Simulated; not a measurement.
## BePd (Pm-3m): heat capacity C_V against temperature, fitted and tested on a withheld row

System: BePd (Pm-3m), 1 Be and 1 Pd in the cell. Cell as run: a = 2.812, b = 2.812, c = 2.812 Å, angles 90.0, 90.0, 90.0°, 2 atoms. From the study “BePd (Pm-3m): from the cell to its phonons”.

Method: DFT r2SCAN, scalar-relativistic, plane waves, PAW. Settings shared by all rows: cutoff 500 eV, 16×16×16 k-mesh, 4×4×4 q-mesh, Methfessel-Paxton occupations, smearing width 0.15 eV. These are harmonic frequencies at zero temperature: anharmonic shifts, linewidths and thermal expansion are left out.

Harmonic thermodynamic functions per atom, from the density of states. Interpolated from a 4×4×4 q mesh.

The table, with one value held back:

| temperature (K) | heat capacity C_V (J/mol-atom/K) |
| --- | --- |
| 0 | 0.00 |
| 50 | 4.05 |
| 100 | 10.34 |
| 200 | 18.12 |
| 300 | 21.36 |
| 400 | 22.80 |
| 500 | 23.53 |
| 600 | 23.94 |
| 700 | ? |
| 800 | 24.37 |
| 900 | 24.49 |
| 1000 | 24.57 |

Choose a law, fit it, and give the withheld heat capacity C_V (temperature = 700 K).

**Law.** At high temperature the harmonic heat capacity approaches 3R as C_V = 3R (1 − Θ²/20T² + b/T⁴), a parabola in 1/T², with Θ the second-moment Debye temperature. Only rows above 0.85 × 3R are used. In symbols, C_V = c0 + c1 w + c2 w², w = 10⁴/T², with heat capacity C_V in J/mol-atom/K.

**Fit.** Least squares on 7 rows gives c0 = 24.9344, c1 = -36.7807 and c2 = 41.5365.

| temperature (K) | w | computed | fit | computed − fit |
| --- | --- | --- | --- | --- |
| 300 | 0.11111 | 21.36 | 21.360 | 0.000 |
| 400 | 0.0625 | 22.80 | 22.798 | 0.002 |
| 500 | 0.04 | 23.53 | 23.530 | 0.000 |
| 600 | 0.027778 | 23.94 | 23.945 | -0.005 |
| 800 | 0.015625 | 24.37 | 24.370 | 0.000 |
| 900 | 0.012346 | 24.49 | 24.487 | 0.003 |
| 1000 | 0.01 | 24.57 | 24.571 | -0.001 |

The intercept, 24.93, stands against 3R = 24.94 J/(mol K). From the linear term, Θ = √(−20 × 10⁴ c1 / c0) = 543 K.

**Prediction.** At temperature = 700 K, w = 0.020408, so the law predicts 24.201 J/mol-atom/K. The computed value is 24.20 J/mol-atom/K, within one unit of its last digit of the prediction. The row lies between fitted rows, so this is an interpolation. The miss is of the size of the rounding of the printed values.

Cost of the run (DFPT phonons, r2SCAN, BePd, 2 atoms, k-mesh 16×16×16, cutoff 500 eV, q-mesh 4×4×4): 22 min of wall time on 4 threads of Arm Neoverse V2, shared host.

[Hosts, paths, dates, database ids (printed as entryN), source tags and the programs' standing remarks are cut or masked in the printed files.]
